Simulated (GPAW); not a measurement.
# Se K ELNES/XANES of Cu2Se (Fm-3m) from DFT, part 3 of 3

What does one-electron theory with a core hole give for the Se K edge of Cu2Se (Fm-3m)?

GPAW 26.7.0; X-ray absorption from dipole matrix elements to empty bands, plane-wave PAW LDA.

So far. Step 5 (Spectrum with XCH, Se atom 1): Main maxima below 30 eV (height): 3.8 eV (2.03), 13.4 eV (0.96) and 23.6 eV (0.86).  Step 6 (Spectrum with HCH, Se atom 1): Against the first run the r.m.s. difference is 18 %. A shift of +0.8 eV leaves 5 %. The highest intensity below 24 eV goes from 3.8 eV (2.03) to 4.6 eV (1.95).

## (8) Spectrum with XCH, Se atom 1

A smaller cell brings the holes closer; here they are 4.1 Å apart.

Changed against the first core-hole run: supercell atoms from 18 to 3; the field's mesh follows (4×4×4 to 7×7×7).

Input file xas.py:

```python
import numpy as np
from ase import Atoms
from ase.parallel import parprint, paropen
from gpaw import GPAW, PW, FermiDirac, Mixer, MixerDif, setup_paths
from gpaw.test import gen
setup_paths.insert(0, '.')
gen('Se', name='fch1s', xcname='LDA', corehole=(1, 0, 1), write_xml=True)
from gpaw.mpi import world
world.barrier()

atoms = Atoms('SeCu2',
    cell=[[0, 2.901009, 2.901009],
     [2.901009, 0, 2.901009],
     [2.901009, 2.901009, 0]],
    scaled_positions=[[0, 0, 0],
     [0.25, 0.25, 0.25],
     [0.75, 0.75, 0.75]],
    pbc=True)
atoms.calc = calc = GPAW(legacy_gpaw=True, mode=PW(430), xc='LDA', setups={0: 'fch1s'},
    kpts={'size': (7, 7, 7), 'gamma': True}, occupations=FermiDirac(0.1),
    charge=-1, mixer=Mixer(0.1, 5, 50), maxiter=150,
    convergence={'density': 0.0001}, txt='scf.txt')
energy = atoms.get_potential_energy() + calc.get_reference_energy()
ef = calc.get_fermi_level()
out = dict(energy=energy, fermi=ef, forces=atoms.get_forces().tolist())
parprint(f'all-electron energy {energy:.4f} eV, Fermi level {ef:.4f} eV')
ev = np.array([[calc.get_eigenvalues(k, s) for k in range(len(calc.get_ibz_k_points()))] for s in range(calc.get_number_of_spins())])
out['homo'], out['lumo'], out['counts'] = ev[ev < ef].max(), ev[ev > ef].min(), sorted(set((ev < ef).sum((0, 2)).tolist()))
out['filled'] = (ev[:, 0] < ef).sum(1).tolist()

from ase.units import Ha
from gpaw.xas import dipole_matrix_elements
nb = int(calc.get_number_of_electrons() / 2) + 32
top = nb
nscf = calc.fixed_density(kpts={'size': (8, 8, 8), 'gamma': True},
    convergence={'eigenstates': 1.0}, txt='nscf.txt')
nscf.diagonalize_full_hamiltonian(nbands=nb)
cell = atoms.cell.array
ops = [cell.T @ U.T @ np.linalg.inv(cell.T) for U in nscf.wfs.kd.symmetry.op_scc]
E = np.arange(-6, 34, 0.1)
fwhm = np.interp(E, [4, 25], [2.33, 3.5])
Y, X, zero, highest = 0, 0, 1e9, 1e9
for spin in range(nscf.get_number_of_spins()):
    wfs = nscf.wfs
    A = dipole_matrix_elements(wfs.setups[0])
    eps = np.zeros((wfs.kd.nibzkpts, nb))
    d = np.zeros((3, A.shape[1], wfs.kd.nibzkpts, nb), complex)
    for kpt in wfs.kpt_u:
        if kpt.s == spin and 0 in kpt.P_ani:
            eps[kpt.k] = kpt.eps_n * Ha
            d[:, :, kpt.k] = (kpt.weight * wfs.nspins / 2) ** 0.5 * np.inner(A, kpt.P_ani[0])
    world.sum(eps)
    world.sum(d)
    T = np.einsum('amkn,bmkn->abkn', d, d.conj()).real
    T = sum(np.einsum('ai,ijkn,bj->abkn', R, T, R) for R in ops) / len(ops)
    empty = eps > ef
    zero, highest = min(zero, eps[empty].min()), min(highest, eps[:, top - 1].min())
    lines = [(eps, T, empty)] if spin == 0 else lines + [(eps, T, empty)]
for eps, T, empty in lines:
    f = np.einsum('aakn->akn', T).reshape(3, -1)
    x = eps.ravel() - zero
    w = np.interp(x, E, fwhm) / 2.35482
    g = np.exp(-0.5 * ((E[:, None] - x) / w) ** 2) / (w * (2 * np.pi) ** 0.5)
    Y = Y + (f * empty.ravel()) @ g.T
    X = X + (f * ~empty.ravel()) @ g.T
out.update(E=E.round(2).tolist(), xas=Y.tolist(), xes=X.tolist(), zero=zero, valid=highest - zero, nk=len(eps), nb=nb)
for i in range(0, len(E), 10):
    parprint(f'{E[i]:7.2f}', *(f'{v:10.3e}' for v in Y[:, i]))
import json
with paropen('out.json', 'w') as f:
    json.dump(out, f)
```

On the command line:

```
$ OMP_NUM_THREADS=1 mpirun -n 4 gpaw python xas.py
```

Numbers of over 12 decimals in the logs are rounded to 6 here.

The program printed:

```text
Input parameters:
  charge: -1
  convergence: {density: 0.0001}
  kpts: {gamma: True,
         size: (7, 7, 7)}
  maxiter: 150
  mixer: {backend: pulay,
          beta: 0.1,
          method: separate,
          nmaxold: 5,
          weight: 50}
  mode: {ecut: 430.0,
         name: pw}
  occupations: {fixmagmom: False,
                name: fermi-dirac,
                width: 0.1}
  setups: {0: fch1s}

Initialize ...

[...]
*p    :     0.350513
*d    :     0.000000
--------------------------------

Diagonalizing with gridspacing h=0.050

state   all-electron     PAW
-------------------------------
4s:      -1.105925    -1.106630
4p:      -0.649487    -0.650084
*d:                   -0.134651
*f:                   -0.017877
-------------------------------
all-electron energy -143260.2661 eV, Fermi level 8.2064 eV
[...]
32.00  8.751e-08  8.751e-08  8.751e-08
  33.00  8.465e-08  8.465e-08  8.465e-08
[key lines of the parts left out:]
Converged after 16 iterations.
Dipole moment: (0.000000, 0.000000, 0.000000) |e|*Ang
Free energy:    -22.098406
Fermi level: 8.20644
```

Wall time 22 s (4 MPI ranks of Arm Neoverse V2, shared host); peak memory 0.3 GiB; 88 s of CPU time.

These settings depart from the first run's and aren't meant as converged.

Against the first run the r.m.s. difference is 18 %. A shift of -0.8 eV leaves 8 %. The highest intensity below 24 eV goes from 3.8 eV (2.03) to 3.0 eV (2.14).

| E (eV) | first run | this run |
| --- | --- | --- |
| -2.0 | 0.01 | 0.02 |
| -0.5 | 0.23 | 0.26 |
| 1.0 | 0.76 | 0.97 |
| 2.5 | 1.52 | 2.06 |
| 4.0 | 2.02 | 1.76 |
| 5.5 | 1.52 | 1.24 |
| 7.0 | 1.15 | 0.85 |
| 8.5 | 0.74 | 0.57 |
| 10.0 | 0.57 | 0.64 |
| 11.5 | 0.77 | 0.99 |
| 13.0 | 0.96 | 1.02 |
| 14.5 | 0.92 | 0.88 |
| 16.0 | 0.77 | 0.70 |
| 17.5 | 0.69 | 0.69 |
| 19.0 | 0.72 | 0.72 |
| 20.5 | 0.76 | 0.72 |
| 22.0 | 0.80 | 0.79 |
| 23.5 | 0.86 | 0.84 |
| 25.0 | 0.80 | 0.70 |
| 26.5 | 0.69 | 0.64 |
| 28.0 | 0.70 | 0.78 |
| 29.5 | 0.84 | 0.83 |
| 31.0 | 0.91 | 0.82 |

## (9) With and without the hole

Both curves are counted from their own zero, so only the shift of weight within the empty states shows.

```csv
E (eV),no hole,XCH
-2.0,0.01,0.01
-1.0,0.06,0.11
0.0,0.24,0.39
1.0,0.51,0.76
2.0,0.72,1.21
3.0,1.06,1.82
4.0,1.61,2.02
5.0,1.82,1.69
6.0,1.76,1.38
7.0,1.57,1.15
8.0,1.31,0.87
9.0,1.00,0.64
10.0,0.75,0.57
11.0,0.62,0.67
12.0,0.73,0.85
13.0,0.93,0.96
14.0,0.99,0.95
15.0,0.94,0.88
16.0,0.89,0.77
17.0,0.80,0.70
18.0,0.70,0.69
19.0,0.68,0.72
20.0,0.72,0.75
21.0,0.74,0.77
22.0,0.75,0.80
23.0,0.77,0.85
24.0,0.83,0.86
25.0,0.85,0.80
26.0,0.78,0.72
27.0,0.66,0.67
28.0,0.62,0.70
29.0,0.69,0.79
30.0,0.79,0.87
31.0,0.83,0.91
```

With each curve scaled to its own mean, the area from −2 to 6 eV with the hole is 8.7 against 6.9, and the centre of weight from −1 to 20 eV moves by -0.6 eV: the hole pulls the absorber's empty states down.

## (10) Results

```yaml
absorber_and_edge: Se K, atom 1 of the ground-state input (counted from 1)
surroundings: 8 Cu at 2.51 Å (cubic, site symmetry m-3m)
highest_intensity_below_24_ev: 3.8 eV above the zero, height 2.03
```

The Se K edge of atom 1, with 8 Cu at 2.51 Å (cubic, site symmetry m-3m), has its highest intensity of the first 24 eV at 3.8 eV above the zero, 2.0 times the mean level of the first 20 eV (Gaussian full width 2.33 eV up to 4 eV, rising linearly to 3.5 eV at 25 eV). With each curve scaled to its own mean, the area from −2 to 6 eV with the hole is 8.7 against 6.9, and the centre of weight from −1 to 20 eV moves by -0.6 eV: the hole pulls the absorber's empty states down. Changing the core hole from full to half alters the shape by 18 % r.m.s., a modest effect on the whole. A cell with holes 4.1 Å apart changes the curve by 18 % r.m.s. (8 % after the best shift). The script folds with a Gaussian, whereas the core hole's own line is a Lorentzian, so the onset is too steep and the first peak too high. The unit cell's mesh shows no gap over 0.35 eV. That is right for a metallic compound; for a small-gap or correlated insulator it would be the fault of the functional or of the assumed magnetic order, and the hole would be screened too well. The structure is a computed Materials Project entry and may be a hypothetical form.

[Banner, clock and machine lines of the logs are left out without a mark of their own.]

[Logs are printed without paths, hosts, clocks, repeated set-up lines and the standing remarks that a program may print on its own settings, such as how far it seeks lower states.]

[Hosts, paths, dates, database ids (printed as entryN), source tags and the programs' standing remarks are cut or masked in the printed files.]

[Lists of maxima count a maximum above −3 eV only where it reaches 4 % of the highest in the window and stands out from its surroundings by 2 % of it (1.5 % where it reaches 55 %); shoulders and weaker maxima are passed over, and of the rest the first, up to two pre-edge ones and the few strongest are named.]
